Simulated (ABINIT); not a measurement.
# FeS2 (Marcasite): G0W0 on several meshes in ABINIT

How does the mesh move the gap of FeS2 (Marcasite)?

Calculated with ABINIT 10.8.3; PBE and many-body steps on it, plane waves.

The database entry behind the starting cell differs from later determinations by our own check (an axis about 0.6 % short against later determinations), so it need not match the best structure at ambient conditions.

## (1) Set-up

It takes space group Pnnm (No. 58, orthorhombic). Conventional cell: a = 4.440 Å, b = 5.390 Å, c = 3.370 Å, α = 90.00°, β = 90.00°, γ = 90.00°. Nearest to Fe lie 6 S at 2.21 to 2.24 Å. S has 3 Fe at 2.21 to 2.24 Å and 1 S at 2.25 Å nearest. Farther neighbours and most contacts between anions are not listed.

As a file:

```cif
data_structure
_symmetry_space_group_name_H-M 'Pnnm'
_symmetry_Int_Tables_number 58
_cell_length_a 4.4400
_cell_length_b 5.3900
_cell_length_c 3.3700
_cell_angle_alpha 90.000
_cell_angle_beta 90.000
_cell_angle_gamma 90.000
_cell_volume 80.65
loop_
_atom_site_label
_atom_site_type_symbol
_atom_site_symmetry_multiplicity
_atom_site_Wyckoff_symbol
_atom_site_fract_x
_atom_site_fract_y
_atom_site_fract_z
_atom_site_occupancy
Fe1 Fe 2 a 0.00000 0.00000 0.00000 1
S1 S 4 g 0.20300 0.37500 0.00000 1
```

The cell and positions come from the Crystallography Open Database and are kept as given unless a step says otherwise.

## (2) Empty states on the mesh, 4×2×4 mesh, 231 bands

This step: ABINIT 10.8.3; DFT, PBE, plane waves, norm-conserving pseudopotentials.

The sums over transitions need many empty states on a uniform mesh; this step solves for them.

Input file run.abi:

```
acell 3*1.0 Angstrom
rprim 
  4.440000000000 0.000000000000 0.000000000000
  0.000000000000 5.390000000000 0.000000000000
  0.000000000000 0.000000000000 3.370000000000
ntypat 2
znucl 26 16
natom 6
typat 1 1 2 2 2 2
xred 
  0.000000000000 0.000000000000 0.000000000000
  0.500000000000 0.500000000000 0.500000000000
  0.203000000000 0.375000000000 0.000000000000
  0.297000000000 0.875000000000 0.500000000000
  0.797000000000 0.625000000000 0.000000000000
  0.703000000000 0.125000000000 0.500000000000
pp_dirpath "pseudos"
pseudos "Fe.upf, S.upf"
ecut 41
ngkpt 4 2 4
nshiftk 1
shiftk 0 0 0
kptopt 1
chksymbreak 0
iscf -2
irdden 1
istwfk *1
nband 231
nbdbuf 20
tolwfr 1e-09
nstep 60
prtvol 0
indata_prefix "in"
outdata_prefix "out"
tmpdata_prefix "tmp"
```

The run is started by

```console
> OMP_NUM_THREADS=1 mpirun -n 8 abinit run.abi > log
```

Numbers of over 12 decimals in the logs are rounded to 6 here.

The program printed:

```text
.Version 10.8.3 of ABINIT. v10.8.2 released Aug 2026.

 Symmetries : space group Pn n m (# 58); Bravais oP (primitive ortho.)
[... echo of the input left out ...]
== DATASET  1 ==================================================================
-   mpi_nproc: 8, omp_nthreads: 1 (-1 if OMP is not activated)

--- !DatasetInfo
iteration_state: {dtset: 1, }
dimensions: {natom: 6, nkpt: 18, mband: 231, nsppol: 1, nspinor: 1, nspden: 1, mpw: 6852, }
cutoff_energies: {ecut:  41.0, pawecutdg:  -1.0, }
[...]
3.48648    3.49483    3.49729    3.51026    3.51205    3.53561    3.54640    3.54900
   3.59452    3.62541    3.62806    3.63584    3.64042    3.64545    3.64971    3.65366
   3.65573    3.68411    3.69722    3.70148    3.70992    3.74681    3.79956
 prteigrs : prtvol=0 or 1, do not print more k-points.

== END DATASET(S) ==============================================================
================================================================================

 -outvars: echo values of variables after computation  --------
            nband         231
             nkpt          18
          spgroup          58
 [... the other variables as echoed above ...]

 Calculation completed.
```

Elapsed: 3.9 min, on 8 MPI ranks of Intel Xeon Platinum 8488C (Sapphire Rapids), shared host; peak memory 1.2 GiB.

This step gave:

```yaml
gap: 0.8286 eV
k_of_the_valence_top: 0.25, 0, 0.25
k_of_the_conduction_bottom: 0, 0.5, 0.5
least_direct_gap: 1.171 eV
k_points_computed: 18
lowest_point_of_the_top_converged_band_above_the_valence_top: 85.7308 eV
```

On this mesh the gap is 0.829 eV.

The density comes from a self-consistent run that is not shown.

## (3) Screening, 4×2×4 mesh, 102 bands, screening to 114.3 eV

The RPA dielectric matrix is built and inverted for each q.

This step: RPA screening on PBE, plane waves, norm-conserving pseudopotentials.

Edit run.abi of step 2 so:

```diff
@@ -24,10 +24,11 @@
 chksymbreak 0
-iscf -2
-irdden 1
 istwfk *1
-nband 231
-nbdbuf 20
-tolwfr 1e-09
-nstep 60
-prtvol 0
+occopt 1
+irdwfk 1
+optdriver 3
+nband 102
+ecuteps 4.2
+inclvkb 2
+awtr 1
+symchi 1
 indata_prefix "in"
```

The program printed:

```text
.Version 10.8.3 of ABINIT. v10.8.2 released Aug 2026.

 Symmetries : space group Pn n m (# 58); Bravais oP (primitive ortho.)
[... echo of the input left out ...]
== DATASET  1 ==================================================================
-   mpi_nproc: 8, omp_nthreads: 1 (-1 if OMP is not activated)

--- !DatasetInfo
iteration_state: {dtset: 1, }
dimensions: {natom: 6, nkpt: 18, mband: 102, nsppol: 1, nspinor: 1, nspden: 1, mpw: 6852, }
cutoff_energies: {ecut:  41.0, pawecutdg:  -1.0, }
electrons: {nelect:   5.60000000E+01, charge:   0.00000000E+00, occopt:   1.00000000E+00, tsmear:   1.00000000E-02, }

 SCREENING: Calculation of the susceptibility and dielectric matrices

 Based on a program developped by R.W. Godby, V. Olevano, G. Onida, and L. Reining.
 Incorporated in ABINIT by V. Olevano, G.-M. Rignanese, and M. Torrent.
.Using double precision arithmetic ; gwpc =  8

[... cell and pseudopotentials left out ...]
--------------------------------------------------------------------------------

 ==== K-mesh for the wavefunctions ====
 Number of points in the irreducible wedge :    18
[... list of points left out ...]
 Together with  8 symmetry operations and time-reversal symmetry
 yields    32 points in the full Brillouin Zone.

 ==== Q-mesh for the screening function ====
 Number of points in the irreducible wedge :    18
[... list of points left out ...]
 Together with  8 symmetry operations and time-reversal symmetry
 yields    32 points in the full Brillouin Zone.

 setmesh: FFT mesh size selected  =    40x   48x   32
          total number of points  =        61440

 vcoul_init : cutoff-mode = AUXILIARY_FUNCTION
 q-points for optical limit:   1
     1)      0.000010    0.000020    0.000030

- screening: taking advantage of time-reversal symmetry
- Maximum band index for partially occupied states nbvw = 28
- Remaining bands to be divided among processors   nbcw = 74
- Number of bands treated by each node ~9

 Number of electrons calculated from density =   56.0000; Expected =   56.0000
 average of density, n =  0.102894
 r_s =    1.3239
 omega_plasma =   30.9422 [eV]

 calculating chi0 at frequencies [eV] :
  1    0.000000E+00    0.000000E+00
  2    0.000000E+00    3.094215E+01

--------------------------------------------------------------------------------
  q-point number  1        q = ( 0.000000, 0.000000, 0.000000) [r.l.u.]
--------------------------------------------------------------------------------
[... chi0 elements left out ...]
 For q-point:  0.000010 0.000020 0.000030
  dielectric constant =  19.4029
  dielectric constant without local fields =  20.0868

  Average fulfillment of the sum rule on Im[epsilon] for q-point    1 :     44.74  [%]
[... wings left out ...]
  q-point number  2        q = ( 0.250000, 0.000000, 0.000000) [r.l.u.]
--------------------------------------------------------------------------------
[... chi0 elements left out ...]
  Average fulfillment of the sum rule on Im[epsilon] for q-point    2 :     55.14  [%]

 [... 16 further q-points ...]
```

It took 2.2 min on 8 MPI ranks; peak memory 6.3 GiB; 17 min of CPU time.

Numbers from this step:

* ε∞ with local fields, on this mesh, along the program's q direction: 19.40
* the same without local fields: 20.09
* plasma frequency: 30.94 eV
* plane waves in the screening matrix: 219

Local fields lower ε∞ by 3 %. On a Γ-centred mesh this coarse the value itself is usually too large, while a short band sum pulls it down.

## (4) 4×2×4

The self-energy is evaluated for the states that the input lists, and the levels follow from it, in one-shot runs by the linearised quasiparticle equation.

This step: G0W0 on PBE, plane waves, norm-conserving pseudopotentials.

Edit run.abi of step 3 so:

```diff
@@ -27,8 +27,19 @@
 irdwfk 1
-optdriver 3
+optdriver 4
 nband 102
+gwcalctyp 0
+ecutsigx 41
+symsigma 1
+nkptgw 3
+kptgw 
+  0.2500000000 0.0000000000 0.2500000000
+  0.0000000000 0.5000000000 0.5000000000
+  0.0000000000 0.0000000000 0.0000000000
+bdgw 
+  27 30
+  27 30
+  27 30
 ecuteps 4.2
-inclvkb 2
-awtr 1
-symchi 1
+irdscr 1
+ppmodel 1
 indata_prefix "in"
```

The program printed:

```text
.Version 10.8.3 of ABINIT. v10.8.2 released Aug 2026.

 Symmetries : space group Pn n m (# 58); Bravais oP (primitive ortho.)
[... echo of the input left out ...]
== DATASET  1 ==================================================================
-   mpi_nproc: 8, omp_nthreads: 1 (-1 if OMP is not activated)

--- !DatasetInfo
iteration_state: {dtset: 1, }
dimensions: {natom: 6, nkpt: 18, mband: 102, nsppol: 1, nspinor: 1, nspden: 1, mpw: 6852, }
cutoff_energies: {ecut:  41.0, pawecutdg:  -1.0, }
electrons: {nelect:   5.60000000E+01, charge:   0.00000000E+00, occopt:   1.00000000E+00, tsmear:   1.00000000E-02, }

 SIGMA: Calculation of the GW corrections

 Based on a program developped by R.W. Godby, V. Olevano, G. Onida, and L. Reining.
 Incorporated in ABINIT by V. Olevano, G.-M. Rignanese, and M. Torrent.
.Using double precision arithmetic ; gwpc =  8

[... cell and pseudopotentials left out ...]
--------------------------------------------------------------------------------

 ==== K-mesh for the wavefunctions ====
 Number of points in the irreducible wedge :    18
[... list of points left out ...]
 Together with  8 symmetry operations and time-reversal symmetry
 yields    32 points in the full Brillouin Zone.

 ==== Q-mesh for screening function ====
 Number of points in the irreducible wedge :    18
[... list of points left out ...]
 Together with  8 symmetry operations and time-reversal symmetry
 yields    32 points in the full Brillouin Zone.

 vcoul_init : cutoff-mode = AUXILIARY_FUNCTION
 q-points for optical limit:   1
     1)      0.000010    0.000020    0.000030
 setmesh: FFT mesh size selected  =    50x   60x   40
          total number of points  =       120000

 Number of electrons calculated from density =   56.0000; Expected =   56.0000
 average of density, n =  0.102894
 r_s =    1.3239
 omega_plasma =   30.9422 [eV]

 === KS Band Gaps ===
  >>>> For spin  1
   Minimum direct gap =   1.1713 [eV], located at k-point      :   0.0000  0.5000  0.5000
   Fundamental gap    =   0.8286 [eV], Top of valence bands at :   0.2500  0.0000  0.2500
                                       Bottom of conduction at :   0.0000  0.5000  0.5000
 SIGMA fundamental parameters:
 PLASMON POLE MODEL  1
 number of plane-waves for SigmaX                 6807
 number of plane-waves for SigmaC and W            219
 number of plane-waves for wavefunctions          6807
 number of bands                                   102
 number of independent spin polarizations            1
 number of spinorial components                      1
 number of k-points in IBZ                          18
 number of q-points in IBZ                          18
 number of symmetry operations                       8
 number of k-points in BZ                           32
 number of q-points in BZ                           32
 number of frequencies for dSigma/dE                 9
 frequency step for dSigma/dE [eV]                0.25
 number of omega for Sigma on real axis              0
 max omega for Sigma on real axis  [eV]           0.00
 zcut for avoiding poles [eV]                     0.10

 EPSILON^-1 parameters (SCR file):
 dimension of the eps^-1 matrix on file            219
 dimension of the eps^-1 matrix used               219
 number of plane-waves for wavefunctions          6807
 number of bands                                   102
 number of q-points in IBZ                          18
 number of frequencies                               2
 number of real frequencies                          1
 number of imag frequencies                          1

 matrix elements of self-energy operator (all in [eV])

 Perturbative Calculation

--- !SelfEnergy_ee
iteration_state: {dtset: 1, }
kpoint     : [   0.250,    0.000,    0.250, ]
spin       : 1
KS_gap     :    1.298
QP_gap     :    1.523
Delta_QP_KS:    0.225
data: !SigmaeeData |
     Band     E0 <VxcDFT>   SigX SigC(E0)      Z dSigC/dE  Sig(E)    E-E0       E
       27   9.233 -24.875 -29.276   5.743   0.722  -0.385 -23.906   0.970  10.203
       28   9.435 -25.348 -29.749   5.784   0.722  -0.384 -24.349   1.000  10.435
       29  10.734 -23.794 -17.869  -4.264   0.737  -0.357 -22.570   1.224  11.958
       30  11.092 -23.729 -18.619  -3.510   0.736  -0.358 -22.551   1.178  12.270

--- !SelfEnergy_ee
iteration_state: {dtset: 1, }
kpoint     : [   0.000,    0.500,    0.500, ]
spin       : 1
KS_gap     :    1.171
QP_gap     :    1.483
Delta_QP_KS:    0.311
data: !SigmaeeData |
     Band     E0 <VxcDFT>   SigX SigC(E0)      Z dSigC/dE  Sig(E)    E-E0       E
       27   9.093 -27.107 -32.630   7.111   0.706  -0.417 -25.987   1.120  10.212
       28   9.093 -27.107 -32.630   7.111   0.706  -0.417 -25.987   1.120  10.212
[...]
--- !SelfEnergy_ee
iteration_state: {dtset: 1, }
kpoint     : [   0.000,    0.000,    0.000, ]
spin       : 1
KS_gap     :    1.658
QP_gap     :    0.981
Delta_QP_KS:   -0.677
data: !SigmaeeData |
     Band     E0 <VxcDFT>   SigX SigC(E0)      Z dSigC/dE  Sig(E)    E-E0       E
[...]
28   8.927 -25.539 -27.685   3.666   0.723  -0.383 -24.440   1.099  10.026
       29  10.585 -13.297  -9.661  -3.102   0.788  -0.268 -12.876   0.422  11.007
       30  10.849 -26.694 -22.250  -2.552   0.724  -0.380 -25.323   1.371  12.220

== END DATASET(S) ==============================================================
================================================================================

 -outvars: echo values of variables after computation  --------
           etotal      0.0000000000E+00
            nband         102
             nkpt          18
          spgroup          58
 [... the other variables as echoed above ...]

 Calculation completed.
```

The job ended after 13 s (8 MPI ranks; peak memory 3.1 GiB).

Numbers from this step:

```
G0W0 gap on the points computed              : 0.5720 eV
starting gap on the mesh                     : 0.8286 eV
k of the valence top                         : 0.25, 0, 0.25
k of the conduction bottom                   : 0, 0, 0
Z at the valence top                         : 0.722
Z at the conduction bottom                   : 0.788
least direct G0W0 gap on the computed points : 0.9810 eV
```

The gap on the mesh goes from 0.83 eV to 0.57 eV, a correction of −0.26 eV.

## (5) Empty states on the mesh, 2×2×2 mesh, 112 bands

This step: DFT, PBE, plane waves, norm-conserving pseudopotentials.

Edit run.abi of step 4 so:

```diff
@@ -19,3 +19,3 @@
 ecut 41
-ngkpt 4 2 4
+ngkpt 2 2 2
 nshiftk 1
@@ -24,22 +24,10 @@
 chksymbreak 0
+iscf -2
+irdden 1
 istwfk *1
-occopt 1
-irdwfk 1
-optdriver 4
-nband 102
-gwcalctyp 0
-ecutsigx 41
-symsigma 1
-nkptgw 3
-kptgw 
-  0.2500000000 0.0000000000 0.2500000000
-  0.0000000000 0.5000000000 0.5000000000
-  0.0000000000 0.0000000000 0.0000000000
-bdgw 
-  27 30
-  27 30
-  27 30
-ecuteps 4.2
-irdscr 1
-ppmodel 1
+nband 112
+nbdbuf 10
+tolwfr 1e-09
+nstep 60
+prtvol 0
 indata_prefix "in"
```

The program printed:

```text
.Version 10.8.3 of ABINIT. v10.8.2 released Aug 2026.

 Symmetries : space group Pn n m (# 58); Bravais oP (primitive ortho.)
[... echo of the input left out ...]
== DATASET  1 ==================================================================
-   mpi_nproc: 8, omp_nthreads: 1 (-1 if OMP is not activated)

--- !DatasetInfo
iteration_state: {dtset: 1, }
dimensions: {natom: 6, nkpt: 8, mband: 112, nsppol: 1, nspinor: 1, nspden: 1, mpw: 6852, }
cutoff_energies: {ecut:  41.0, pawecutdg:  -1.0, }
[...]
1.85020    1.85322    1.87916    1.89932    1.90726    1.92738    1.92832    1.97670
   2.00155    2.01318    2.04405    2.04740    2.07193    2.07699    2.08760    2.10886
 prteigrs : prtvol=0 or 1, do not print more k-points.

== END DATASET(S) ==============================================================
================================================================================

 -outvars: echo values of variables after computation  --------
            nband         112
             nkpt           8
          spgroup          58
 [... the other variables as echoed above ...]

 Calculation completed.
```

It took 25 s on 8 MPI ranks; peak memory 0.76 GiB.

This step gave:

| Item | Value |
| --- | --- |
| gap | 0.9230 eV |
| k of the valence top | 0.5, 0, 0 |
| k of the conduction bottom | 0, 0.5, 0.5 |
| least direct gap | 1.171 eV |
| k points computed | 8 |
| lowest point of the top converged band, above the valence top | 41.94 eV |

On this mesh the gap is 0.923 eV.

## (6) Screening, 2×2×2 mesh, 102 bands, screening to 114.3 eV

This step: RPA screening on PBE, plane waves, norm-conserving pseudopotentials.

Edit run.abi of step 5 so:

```diff
@@ -24,10 +24,11 @@
 chksymbreak 0
-iscf -2
-irdden 1
 istwfk *1
-nband 112
-nbdbuf 10
-tolwfr 1e-09
-nstep 60
-prtvol 0
+occopt 1
+irdwfk 1
+optdriver 3
+nband 102
+ecuteps 4.2
+inclvkb 2
+awtr 1
+symchi 1
 indata_prefix "in"
```

The program printed:

```text
.Version 10.8.3 of ABINIT. v10.8.2 released Aug 2026.

 Symmetries : space group Pn n m (# 58); Bravais oP (primitive ortho.)
[... echo of the input left out ...]
== DATASET  1 ==================================================================
-   mpi_nproc: 8, omp_nthreads: 1 (-1 if OMP is not activated)

--- !DatasetInfo
iteration_state: {dtset: 1, }
dimensions: {natom: 6, nkpt: 8, mband: 102, nsppol: 1, nspinor: 1, nspden: 1, mpw: 6852, }
cutoff_energies: {ecut:  41.0, pawecutdg:  -1.0, }
electrons: {nelect:   5.60000000E+01, charge:   0.00000000E+00, occopt:   1.00000000E+00, tsmear:   1.00000000E-02, }

 SCREENING: Calculation of the susceptibility and dielectric matrices

 Based on a program developped by R.W. Godby, V. Olevano, G. Onida, and L. Reining.
 Incorporated in ABINIT by V. Olevano, G.-M. Rignanese, and M. Torrent.
.Using double precision arithmetic ; gwpc =  8

[... cell and pseudopotentials left out ...]
--------------------------------------------------------------------------------

 ==== K-mesh for the wavefunctions ====
 Number of points in the irreducible wedge :     8
[... list of points left out ...]
 Together with  8 symmetry operations and time-reversal symmetry
 yields     8 points in the full Brillouin Zone.

 ==== Q-mesh for the screening function ====
 Number of points in the irreducible wedge :     8
[... list of points left out ...]
 Together with  8 symmetry operations and time-reversal symmetry
 yields     8 points in the full Brillouin Zone.

 setmesh: FFT mesh size selected  =    40x   48x   32
          total number of points  =        61440

 vcoul_init : cutoff-mode = AUXILIARY_FUNCTION
 q-points for optical limit:   1
     1)      0.000010    0.000020    0.000030

- screening: taking advantage of time-reversal symmetry
- Maximum band index for partially occupied states nbvw = 28
- Remaining bands to be divided among processors   nbcw = 74
- Number of bands treated by each node ~9

 Number of electrons calculated from density =   56.0000; Expected =   56.0000
 average of density, n =  0.102894
 r_s =    1.3239
 omega_plasma =   30.9422 [eV]

 calculating chi0 at frequencies [eV] :
  1    0.000000E+00    0.000000E+00
  2    0.000000E+00    3.094215E+01

--------------------------------------------------------------------------------
  q-point number  1        q = ( 0.000000, 0.000000, 0.000000) [r.l.u.]
--------------------------------------------------------------------------------
[... chi0 elements left out ...]
 For q-point:  0.000010 0.000020 0.000030
  dielectric constant =  18.0604
  dielectric constant without local fields =  18.7705

  Average fulfillment of the sum rule on Im[epsilon] for q-point    1 :     44.71  [%]
[... wings left out ...]
  q-point number  2        q = ( 0.500000, 0.000000, 0.000000) [r.l.u.]
--------------------------------------------------------------------------------
[... chi0 elements left out ...]
  Average fulfillment of the sum rule on Im[epsilon] for q-point    2 :     50.83  [%]

 [... 6 further q-points ...]
```

The job ended after 28 s (8 MPI ranks; peak memory 3.3 GiB; 3.8 min of CPU time).

This step gave:

| Property | Result |
| --- | --- |
| ε∞ with local fields, on this mesh, along the program's q direction | 18.06 |
| the same without local fields | 18.77 |
| plasma frequency | 30.94 eV |
| plane waves in the screening matrix | 219 |

(Continued in part 2 of 2.)

[Paths, hosts, dates, memory and timing lines, banners, echoed tables and standing remarks are left out of the program output.]

[Logs are printed without paths, hosts, clocks, repeated set-up lines and the standing remarks that a program may print on its own settings, such as how far it seeks lower states.]

[Runs of the session that timed out or met a known fault of the program may be left out.]

[Hosts, paths, dates, database ids (printed as entryN), source tags and the programs' standing remarks are cut or masked in the printed files.]

[G0W0 gaps are taken among the corrected bands and points alone; a level outside them can change the order at an edge.]

[Where the unnamed code stands beside ABINIT at settings called matched, ABINIT's density can come from a denser mesh and the files from another edition; pairs whose starting gaps differed by over 0.03 eV were left out, so agreement reads better than it is.]
